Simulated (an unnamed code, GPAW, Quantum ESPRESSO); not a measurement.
**Bands by layer and vacuum level of monolayer T-NiO2**

Wanted: the bands by layer, the work function or ionisation potential, and valence spectra of monolayer T-NiO2.

Program: unnamed code, Quantum ESPRESSO 7.5 and GPAW 26.7.0. Level of theory: DFT, PBEsol+U, plane-wave PAW, default files, scalar-relativistic, in the first sound run; inputs show where later runs differ. Results are calculated unless marked as measured.

Report form: the programs' logs are mostly left out.

## 1. Starting point

It takes space group R-3m (No. 166, trigonal). The conventional cell has a = 2.804 Å, b = 2.804 Å, c = 20.923 Å, α = 90.00°, β = 90.00°, γ = 120.00°. Nearest to Ni lie 6 O at 1.88 Å. Nearest to O lie 3 Ni at 1.88 Å. Farther neighbours and most contacts between anions are not listed.

As a file:

```cif
data_structure
_symmetry_space_group_name_H-M 'P 1'
_symmetry_Int_Tables_number 1
_cell_length_a 7.1598
_cell_length_b 7.1598
_cell_length_c 7.1598
_cell_angle_alpha 22.587
_cell_angle_beta 22.587
_cell_angle_gamma 22.587
_cell_volume 47.50
loop_
_atom_site_label
_atom_site_type_symbol
_atom_site_fract_x
_atom_site_fract_y
_atom_site_fract_z
_atom_site_occupancy
Ni1 Ni 0.00000 0.00000 0.00000 1
O2 O 0.37879 0.37879 0.37879 1
O3 O 0.62121 0.62121 0.62121 1
```

## 2. The crystal that the slab is cut from

The crystal itself, as given and without relaxation, is the reference for what the surface changes.

Contents of input.yaml:

```yaml
crystal:
  lattice:
    - [1.4021288975, 0.8095194964, 6.9742947559]
    - [-1.4021288975, 0.8095194964, 6.9742947559]
    - [0.0, -1.6190389928, 6.9742947559]
  atoms:
    - { symbol: Ni, position: [0.0, 0.0, 0.0], spin: 1.0 }
    - { symbol: O, position: [0.378789, 0.378789, 0.378789] }
    - { symbol: O, position: [0.621211, 0.621211, 0.621211] }
magnetization:
  spin_polarized: true
kpoints:
  mp_grid: { grid: [10, 10, 10] }
scf:
  occupations: { method: fermi_dirac, width: 0.02 }
  n_extra_bands: 4
hamiltonian:
  xc: pbesol
  pseudopotentials: { kind: paw }
  hubbard: [{ species: Ni, l: d, u_eff: 6.2 }]
output:
  forces: true
  stress: true
```

Started as:

```console
dft run input.yaml --threads 4 --pin off --max-ram 12288MiB --backend cpu --events-out ev --progress --plain --runs-dir out
```

Elapsed: 17 s, on 4 threads of Intel Xeon Platinum 8259CL at 2.50GHz (Skylake/Cascade Lake), shared host; peak memory 0.63 GiB.

This step gave:

* free energy: -6920.5805 eV
* Fermi energy: 2.135 eV
* gap by band count: 1.869 eV
* symmetry operations: 12
* pressure: -3.219 GPa

At this lattice the functional leaves a pressure of -3.2 GPa, which narrows the bands against the functional's own equilibrium. The starting moments died away, so the state found is non-magnetic.

## 3. Relaxing the atoms

System of this step: NiO2. The cell holds 3 atoms: 2 O and 1 Ni. Cell: a = 2.804 Å, b = 2.804 Å, c = 16.902 Å, α = 90.0°, β = 90.0°, γ = 120.0°. It derives from NiO2. How the cell was made: sheets cut from a layered crystal; 1 sheet. Regions: L1, 1 atom (1 O); L2, 1 atom (1 Ni); L3, 1 atom (1 O). Vacuum lies along c.

The cut or typed positions aren't at rest, and spectra shift with geometry, so the relaxation comes first. A dispersion term is on.

Contents of input.yaml:

```yaml
crystal:
  lattice:
    - [2.804257795, 0.0, 0.0]
    - [-1.402128897, 2.428558489, 0.0]
    - [0.0, 0.0, 16.902127306]
  atoms:
    - { symbol: O, position: [0.0, 0.0, 0.556268873] }
    - { symbol: Ni, position: [0.666666667, 0.333333333, 0.5], spin: 1.0 }
    - { symbol: O, position: [0.333333333, 0.666666667, 0.443731127] }
magnetization:
  spin_polarized: true
kpoints:
  mp_grid: { grid: [12, 12, 1] }
scf:
  occupations: { method: fermi_dirac, width: 0.02 }
  n_extra_bands: 8
hamiltonian:
  xc: pbesol
  pseudopotentials: { kind: paw }
  dispersion: d3bj
  hubbard: [{ species: Ni, l: d, u_eff: 6.2 }]
output:
  forces: true
  write_potential: true
  volumetric_format: []
relax:
  f_tol: 0.03
  max_steps: 45
```

Run time: 15 s. Hardware: 4 threads; peak memory 0.6 GiB.

Relaxation path:

| step | energy less that of the first step (eV) | largest force component (eV/Å) |
| --- | --- | --- |
| 1 | 0.0000 | 0.3022 |
| 2 | -0.0036 | 0.1610 |
| 3 | -0.0051 | 0.0004 |
| 4 | -0.0051 | 0.0004 |
| 4 | -0.0051 | 0.0004 |

The run keeps the 12 symmetry operations that it works with, so distortions that break them were not tested.

The atoms that moved most (Å):

| atom | dx | dy | dz | length |
| --- | --- | --- | --- | --- |
| O3 | 0.000 | 0.000 | 0.017 | 0.017 |
| O1 | 0.000 | 0.000 | -0.017 | 0.017 |

The relaxed structure:

```xyz
3
Lattice="2.8043 0.0000 0.0000 -1.4021 2.4286 0.0000 0.0000 0.0000 16.9021" Properties=species:S:1:pos:R:3
O     0.0000    0.0000    9.3855
Ni    1.4021    0.8095    8.4511
O     0.0000    1.6190    7.5167
```

Numbers from this step:

```
free energy                                                         : -6920.7902 eV
Fermi energy                                                        : -3.684 eV
gap on the k-mesh                                                   : 1.848 eV
ionisation potential, upper face                                    : 8.728 eV
upper vacuum level less the lowest empty level (Kohn–Sham affinity) : 6.880 eV
ionisation potential, lower face                                    : 8.728 eV
```

The relaxation ends 1.7 meV an atom lower, with a largest force component of 4.5e-4 eV/Å. No moment survives the cycle: this start ends non-magnetic.

## 4. Layer-resolved bands, DOS and potential

The main run: bands along the zone's path, the projected DOS and the planar potential.

Contents of input.yaml:

```yaml
crystal:
  lattice:
    - [2.8042577949, -3.0e-10, 0.0]
    - [-1.4021288972, 2.4285584893, 0.0]
    - [0.0, 0.0, 16.902127306]
  atoms:
    - { symbol: O, position: [0.0, 0.0, 0.5552821926] }
    - { symbol: Ni, position: [0.6666666667, 0.3333333333, 0.5], spin: 1.0 }
    - { symbol: O, position: [0.3333333333, 0.6666666667, 0.4447178074] }
magnetization:
  spin_polarized: true
kpoints:
  mp_grid: { grid: [12, 12, 1] }
scf:
  occupations: { method: fermi_dirac, width: 0.02 }
  n_extra_bands: 8
hamiltonian:
  xc: pbesol
  pseudopotentials: { kind: paw }
  hubbard: [{ species: Ni, l: d, u_eff: 6.2 }]
output:
  forces: true
  write_potential: true
  volumetric_format: []
  efg: { contact_densities: true }
  dos:
    projected: true
    de: 0.05
    e_range: [-30, 12]
    method: { smearing: { sigma: 0.12, scheme: gaussian } }
  eigenstates:
    kpoints:
      - [0.33333333, 0.33333333, 0.0]
      - [0.31666667, 0.31666667, 0.0]
      - [0.3, 0.3, 0.0]
      - [0.28333333, 0.28333333, 0.0]
      - [0.26666667, 0.26666667, 0.0]
      - [0.25, 0.25, 0.0]
      # [... 40 more points ...]
      - [0.36666667, 0.26666667, 0.0]
      - [0.35, 0.3, 0.0]
    e_range: [-8.0, 6.0]
    unfold:
      supercell_matrix: [[1, 0, 0], [0, 1, 0], [0, 0, 1]]
      layers:
        axis: 3
        edges: [0.208062, 0.415136, 0.464502, 0.535498, 0.584864, 0.791938]
```

Run time: 9.4 s. Hardware: 4 threads; peak memory 0.6 GiB; 33 s of CPU time.

This step gave:

```
free energy                                                         : -6920.5849 eV
zero of energy                                                      : valence-band maximum
share of occupied states in no projected shell                      : 0.005 of the occupied states in the window
ionisation potential, upper face                                    : 8.705 eV
upper vacuum level less the lowest empty level (Kohn–Sham affinity) : 6.890 eV
ionisation potential, lower face                                    : 8.705 eV
gap on the path                                                     : 1.815 eV
```

A(k,E), total, spin up over k along the path and E. Zero: valence-band maximum.

Values in eV⁻¹, 12 rows by 16 columns, each cell a mean:
```
0.01 0.01 0.01 0.01 0.01 0.01 0.01 0.01 0.01 0.01 0.01 0.01 0.01 0.01 0.01 0.01
0.01 0.01 0.01 0.01 0.01 0.02 0.02 0.02 0.01 0.01 0.01 0.01 0.01 0.01 0.01 0.01
0.03 0.03 0.03 0.03 0.04 0.07 0.11 0.09 0.06 0.05 0.05 0.05 0.06 0.04 0.03 0.03
1.21 1.28 1.20 0.97 1.26 1.61 1.56 1.59 1.39 0.91 0.92 1.18 1.44 1.54 1.47 1.21
0.48 0.48 0.52 0.76 0.46 0.09 0.06 0.07 0.31 0.83 0.81 0.49 0.22 0.20 0.27 0.46
0.05 0.07 0.19 0.68 0.53 0.22 0.20 0.21 0.31 0.58 0.15 0.06 0.05 0.05 0.05 0.05
0.81 0.92 1.20 1.79 2.09 2.81 3.14 3.06 2.42 2.00 1.78 0.94 0.84 1.04 1.37 0.82
1.77 1.60 1.36 0.72 0.88 0.44 0.12 0.19 0.78 0.89 1.49 2.09 1.77 1.14 0.55 1.73
1.83 1.74 1.48 0.58 0.26 0.49 0.89 0.69 0.25 0.14 0.17 0.68 1.61 2.28 2.78 1.89
1.55 1.70 1.69 1.76 1.58 1.26 0.94 1.10 1.54 1.85 2.50 2.89 2.41 1.66 1.33 1.55
0.40 0.66 1.13 1.50 1.74 1.64 1.65 1.64 1.64 1.54 0.93 0.37 0.36 0.85 0.89 0.51
1.51 1.14 0.90 0.85 0.87 0.94 0.93 0.93 0.93 0.84 0.84 0.61 0.21 0.49 0.87 1.42
```
Columns: k along the path (Å⁻¹) from 0 to 3.53; rows upwards: E (eV) from -6.77 to 6.63.

A(k,E), total, spin dn over k along the path and E. Zero: valence-band maximum.

Ten even steps from '_' (0.01 eV⁻¹) to '@' (4.19 eV⁻¹), each cell a mean:
```
____________________________________________________________
____________________________________________________________
____________________________________________________________
____________________________________________________________
____________________________________________________________
____________________..::--::..______________________________
............::----++++==--==++++------------------==--::....
++++++++++++==----..__________..----::--------::------++++++
____________________________________________________________
____________________________________________________________
__________..::--..______________..::..______________________
____..----::..++%%@@@@@@@@@@@@@@%%**------..________________
++==::..::++**--__..--==--==--::__::++**::::----==++******++
::----====::__..--::__________::--::....==**++==--..____..::
------::__::--::__________________..::--------------..::----
++++++==--..________________________________::--==++##++==++
++++--::----------++************--..______::----++++++****++
..::++++==--..----..__________..--**##%%%%******++------::..
--::__..--==++==::______________..--======++======--....::--
______::--------====++********++==----____________..----..__
****++==--------==++==========++==--::________________..++**
____________________________________..----::..____::----..__
```
Columns: k along the path (Å⁻¹) from 0 to 3.53; rows upwards: E (eV) from -6.77 to 6.63.

A(k,E), top over k along the path and E. Zero: valence-band maximum.

Values in eV⁻¹, 12 rows by 16 columns, each cell a mean:
```
0.00 0.00 0.00 0.00 0.00 0.00 0.00 0.00 0.00 0.00 0.00 0.00 0.00 0.00 0.00 0.00
0.00 0.00 0.00 0.00 0.00 0.00 0.00 0.00 0.00 0.00 0.00 0.00 0.00 0.00 0.00 0.00
0.00 0.00 0.00 0.00 0.00 0.00 0.00 0.00 0.00 0.00 0.00 0.00 0.00 0.00 0.00 0.00
0.08 0.08 0.07 0.05 0.05 0.05 0.05 0.05 0.05 0.03 0.03 0.06 0.08 0.09 0.09 0.08
0.03 0.03 0.03 0.04 0.02 0.01 0.00 0.00 0.02 0.06 0.07 0.04 0.02 0.02 0.02 0.03
0.00 0.01 0.02 0.11 0.09 0.02 0.02 0.02 0.05 0.10 0.02 0.01 0.00 0.00 0.00 0.00
0.10 0.11 0.16 0.18 0.23 0.34 0.38 0.37 0.29 0.20 0.20 0.15 0.15 0.16 0.18 0.10
0.18 0.16 0.12 0.04 0.06 0.04 0.01 0.02 0.06 0.06 0.10 0.15 0.14 0.10 0.06 0.17
0.09 0.08 0.06 0.03 0.01 0.01 0.01 0.01 0.01 0.01 0.01 0.02 0.03 0.08 0.13 0.10
0.05 0.07 0.06 0.05 0.03 0.01 0.01 0.01 0.02 0.05 0.08 0.12 0.13 0.09 0.06 0.05
0.02 0.03 0.05 0.08 0.08 0.03 0.02 0.03 0.06 0.08 0.06 0.02 0.01 0.03 0.03 0.02
0.05 0.04 0.03 0.03 0.04 0.08 0.09 0.08 0.06 0.03 0.03 0.02 0.01 0.02 0.03 0.05
```
Columns: k along the path (Å⁻¹) from 0 to 3.53; rows upwards: E (eV) from -6.77 to 6.63.

A(k,E), middle over k along the path and E. Zero: valence-band maximum.

Ten even steps from '0' (0.0 eV⁻¹) to '9' (4.5 eV⁻¹), each cell a mean:
```
000000000000000000000000000000
000000000000000000000000000000
000000000000000000000000000000
000000000000000000000000000000
000000000000000000000000000000
000000000001221000000000000000
111111233554345433332233333211
666665433100000133333333333566
000000000000000000100000000000
000000000000000000000000000000
000000111000000001000000000000
001211134543334543111000000000
532024420022222101442111234555
222331002100000122113543310011
112102220000000000233432221111
656541000000000000000024567545
763233334789999841000355656787
124544234210000147799655433211
110134652000000024555654431011
000234445678888664310000013310
776433446754445664300000000157
000110000000000000133310023310
```
Columns: k along the path (Å⁻¹) from 0 to 3.53; rows upwards: E (eV) from -6.77 to 6.63.

Peaks of A(k,E) at the labelled points: for each region the eleven nearest the zero at most, each over 6 % of that point's highest, and the highest may be left out; weight and spread sum the levels within three half widths or 0.3 eV, so near peaks share levels. Peaks of the spectral function, the first 40 of 66 rows:

| point | weight on | E (eV) | A (1/eV) | weight near the peak | rms spread of levels (eV) |
| --- | --- | --- | --- | --- | --- |
| K | total | -5.91 | 15.83 | 4 | 0 |
| K | total | -4.47 | 8.145 | 2 | 0 |
| K | total | -3.57 | 8.475 | 2 | 0 |
| K | total | -3.09 | 16.1 | 4 | 0 |
| K | total | -2.05 | 8.136 | 2 | 0 |
| K | total | -1.23 | 16 | 4 | 0 |
| K | total | 2.27 | 15.75 | 4 | 0 |
| K | top | -5.91 | 0.268 | 0.068 | 0 |
| K | top | -4.47 | 0.222 | 0.055 | 0 |
| K | top | -3.09 | 0.441 | 0.111 | 0 |
| K | top | -2.05 | 0.301 | 0.073 | 0 |
| K | top | -1.23 | 0.99 | 0.249 | 0 |
| K | top | 2.27 | 0.534 | 0.136 | 0 |
| K | middle | -5.91 | 9.499 | 2.402 | 0 |
| K | middle | -4.47 | 2.342 | 0.558 | 0 |
| K | middle | -3.57 | 6.739 | 1.622 | 0 |
| K | middle | -3.09 | 10.28 | 2.555 | 0 |
| K | middle | -2.05 | 1.083 | 0.235 | 0 |
| K | middle | -1.23 | 8.039 | 2.016 | 0 |
| K | middle | 2.27 | 8.989 | 2.283 | 0 |
| Γ | total | -6.01 | 8.288 | 2 | 0 |
| Γ | total | -5.45 | 15.99 | 4 | 0 |
| Γ | total | -3.45 | 15.92 | 4 | 0 |
| Γ | total | -0.71 | 11.29 | 4 | 0.059 |
| Γ | total | -0.63 | 11.68 | 4 | 0.059 |
| Γ | total | -0.31 | 16.53 | 4 | 0 |
| Γ | total | 2.99 | 15.75 | 4 | 0 |
| Γ | top | -6.01 | 0.436 | 0.109 | 0 |
| Γ | top | -5.45 | 0.074 | 0.016 | 0 |
| Γ | top | -0.63 | 1.191 | 0.394 | 0.057 |
| Γ | top | -0.33 | 0.428 | 0.333 | 0.13 |
| Γ | top | 2.99 | 0.238 | 0.06 | 0 |
| Γ | middle | -6.01 | 5.065 | 1.212 | 0 |
| Γ | middle | -5.45 | 11.93 | 2.993 | 0 |
| Γ | middle | -3.45 | 12.53 | 3.152 | 0 |
| Γ | middle | -0.73 | 4.647 | 1.531 | 0.057 |
| Γ | middle | -0.33 | 2.308 | 1.079 | 0.148 |
| Γ | middle | 2.99 | 7.664 | 1.947 | 0 |
| M | total | -4.47 | 9.637 | 4 | 0.085 |
| M | total | -4.31 | 9.767 | 4 | 0.085 |

The DOS has structure finer than the step of the table below, so its rows give means over 2 eV, whole bins alone (the curve runs from -20.5 to 11.6 eV). Peaks (eV: height): total -16.5: 4.80, -4.3: 5.33, -3.6: 5.16, 2.3: 5.75; O 2p -1.3: 2.98, -0.9: 3.06, -0.4: 3.24, 2.3: 3.14; Ni 3d -5.2: 1.96, -4.3: 3.57, -3.6: 3.15, 2.3: 2.42; O 2s -16.5: 4.37; Ni 4s -18.4: 0.197, -18.1: 0.210, 10.4: 0.205, 11.5: 0.244.

* holds the states left over by the projection beside any projected weight of its own. The DOS by E, zero at the valence-band maximum; means over each step; values in states/eV/cell:

| E (eV) | total | O 2p | Ni 3d | O 2s | Ni 4s | Ni 4p* |
| --- | --- | --- | --- | --- | --- | --- |
| -18 | 0.758 | 0.0270 | 0.0135 | 0.589 | 0.125 | 0.00184 |
| -16 | 1.24 | 0.0129 | 0.0824 | 1.13 | 0.00700 | 0.00185 |
| -14 | 0 | 0 | 0 | 0 | 0 | 0 |
| -12 | 0 | 0 | 0 | 0 | 0 | 0 |
| -10 | 0 | 0 | 0 | 0 | 0 | 0 |
| -8 | 0.0104 | 0.00417 | 0.00559 | 1.6e-4 | 4.6e-4 | 4.7e-5 |
| -6 | 1.82 | 0.640 | 1.12 | 0.0295 | 0.0196 | 0.0105 |
| -4 | 3.20 | 1.13 | 1.98 | 0.0364 | 0.0398 | 0.0157 |
| -2 | 2.35 | 1.47 | 0.753 | 0.0591 | 0.0416 | 0.0251 |
| 0 | 1.62 | 1.39 | 0.204 | 0.0122 | 0.00108 | 0.0142 |
| 2 | 1.95 | 1.09 | 0.815 | 0.0377 | 8.8e-4 | 0.0112 |
| 4 | 0.0467 | 0.0285 | 0.0180 | 1.7e-5 | 4.4e-6 | 1.3e-4 |
| 6 | 0 | 0 | 0 | 0 | 0 | 0 |
| 8 | 0.200 | 0.00335 | 4.6e-5 | 0.0128 | 0.0331 | 0.151 |
| 10 | 0.997 | 0.0113 | 5.0e-4 | 0.0237 | 0.0867 | 0.875 |

Sums over each group's atoms; a table of it gives point samples, which can step over narrow peaks. DOS of the group against E, zero at the valence-band maximum; values in states/eV:

| E (eV) | layer 2: Ni 3d | layer 1: O 2p | layer 3: O 2p | layer 2: Ni 4s | layer 1: O 2s | layer 3: O 2s |
| --- | --- | --- | --- | --- | --- | --- |
| -20 | 0 | 0 | 0 | 0 | 0 | 0 |
| -18 | 0.00741 | 0.0135 | 0.0135 | 0.156 | 0.258 | 0.258 |
| -16 | 4.1e-4 | 8.9e-6 | 8.9e-6 | 0 | 0.00759 | 0.00759 |
| -14 | 0 | 0 | 0 | 0 | 0 | 0 |
| -12 | 0 | 0 | 0 | 0 | 0 | 0 |
| -10 | 0 | 0 | 0 | 0 | 0 | 0 |
| -8 | 0 | 0 | 0 | 0 | 0 | 0 |
| -6 | 1.32 | 0.356 | 0.356 | 0.00595 | 0.0148 | 0.0148 |
| -4 | 1.66 | 0.644 | 0.644 | 0.0373 | 0.0201 | 0.0201 |
| -2 | 0.627 | 0.687 | 0.687 | 0.0493 | 0.0328 | 0.0328 |
| 0 | 0.0611 | 0.776 | 0.776 | 2.9e-4 | 0.00327 | 0.00327 |
| 2 | 1.16 | 0.679 | 0.679 | 0.00181 | 0.0439 | 0.0439 |
| 4 | 0 | 0 | 0 | 0 | 0 | 0 |
| 6 | 0 | 0 | 0 | 0 | 0 | 0 |
| 8 | 4.9e-6 | 0.00143 | 0.00143 | 0.0366 | 0.00806 | 0.00806 |
| 10 | 2.1e-4 | 0.00207 | 0.00207 | 0.0301 | 0.00410 | 0.00410 |

Simulated valence spectra by photon energy, shown to 13 eV, since a deeper line would dwarf them at some energies; the 100 % can be that line's tail at the edge; this run's widths, added to any smearing of the DOS itself: Gaussian 0.6 eV, Lorentzian 0.1 eV. Intensity against binding energy, zero at the valence-band maximum; values in % of the maximum within 13 eV:

| binding energy (eV) | 21.2 eV | 40.8 eV | 250 eV | 1486.7 eV | 8047.8 eV |
| --- | --- | --- | --- | --- | --- |
| -1 | 1.50 | 1.46 | 0.597 | 0.564 | 0.647 |
| 0 | 56.1 | 50.6 | 13.3 | 11.3 | 11.5 |
| 1 | 97.5 | 96.2 | 41.1 | 39.3 | 44.6 |
| 2 | 56.8 | 61.0 | 34.9 | 35.5 | 51.1 |
| 3 | 43.3 | 57.8 | 51.2 | 51.8 | 58.5 |
| 4 | 70.0 | 98.4 | 93.6 | 93.7 | 94.1 |
| 5 | 41.8 | 62.1 | 63.1 | 63.2 | 59.9 |
| 6 | 36.5 | 53.1 | 52.7 | 52.9 | 49.8 |
| 7 | 10.7 | 14.6 | 13.5 | 13.7 | 16.8 |
| 8 | 0.549 | 0.758 | 0.701 | 0.729 | 0.895 |
| 9 | 0.269 | 0.370 | 0.338 | 0.369 | 0.541 |
| 10 | 0.172 | 0.239 | 0.218 | 0.259 | 0.475 |
| 11 | 0.122 | 0.176 | 0.163 | 0.219 | 0.511 |
| 12 | - | 0.143 | 0.139 | 0.220 | 0.641 |

Maxima picked by a test of local sharpness, so broad peaks and shoulders can be missing; peaks within 0.45 eV of a curve's cut are left out. Valence peaks, by row:

| photon energy (eV) | binding energy (eV) | height (% of the maximum within 13 eV) | main shell | its share (%) |
| --- | --- | --- | --- | --- |
| 21.2 | 3.868 | 70.22 | O 2p | 73.7 |
| 21.2 | 0.6178 | 100 | O 2p | 95.73 |
| 40.8 | 16.62 | 25.38 | O 2s | 76.21 |
| 40.8 | 4.218 | 100 | Ni 3d | 57.85 |
| 40.8 | 2.118 | 61.67 | O 2p | 70.3 |
| 40.8 | 1.018 | 96.29 | O 2p | 81.64 |
| 250 | 16.62 | 42.39 | O 2s | 81.01 |
| 250 | 4.318 | 100 | Ni 3d | 92.65 |
| 250 | 1.218 | 43.71 | Ni 3d | 68.57 |
| 1487 | 16.62 | 131.9 | O 2s | 93.65 |
| 1487 | 4.318 | 100 | Ni 3d | 92.66 |
| 1487 | 1.268 | 42.9 | Ni 3d | 70.42 |
| 8048 | 16.62 | 570.9 | O 2s | 97.85 |
| 8048 | 4.268 | 100 | Ni 3d | 71.58 |
| 8048 | 2.318 | 55.03 | Ni 3d | 43.01 |
| 8048 | 1.368 | 52.84 | Ni 3d | 43.98 |

[end of part 1 of 3]

[Logs are printed without paths, hosts, clocks, repeated set-up lines and the standing remarks that a program may print on its own settings, such as how far it seeks lower states.]

[Hosts, paths, dates, database ids (printed as entryN), source tags and the programs' standing remarks are cut or masked in the printed files.]

[Maps of the electrostatic potential energy from the unnamed code leave out the sawtooth potential of an applied field or a dipole correction, so their vacuum need not be flat; work functions include it.]
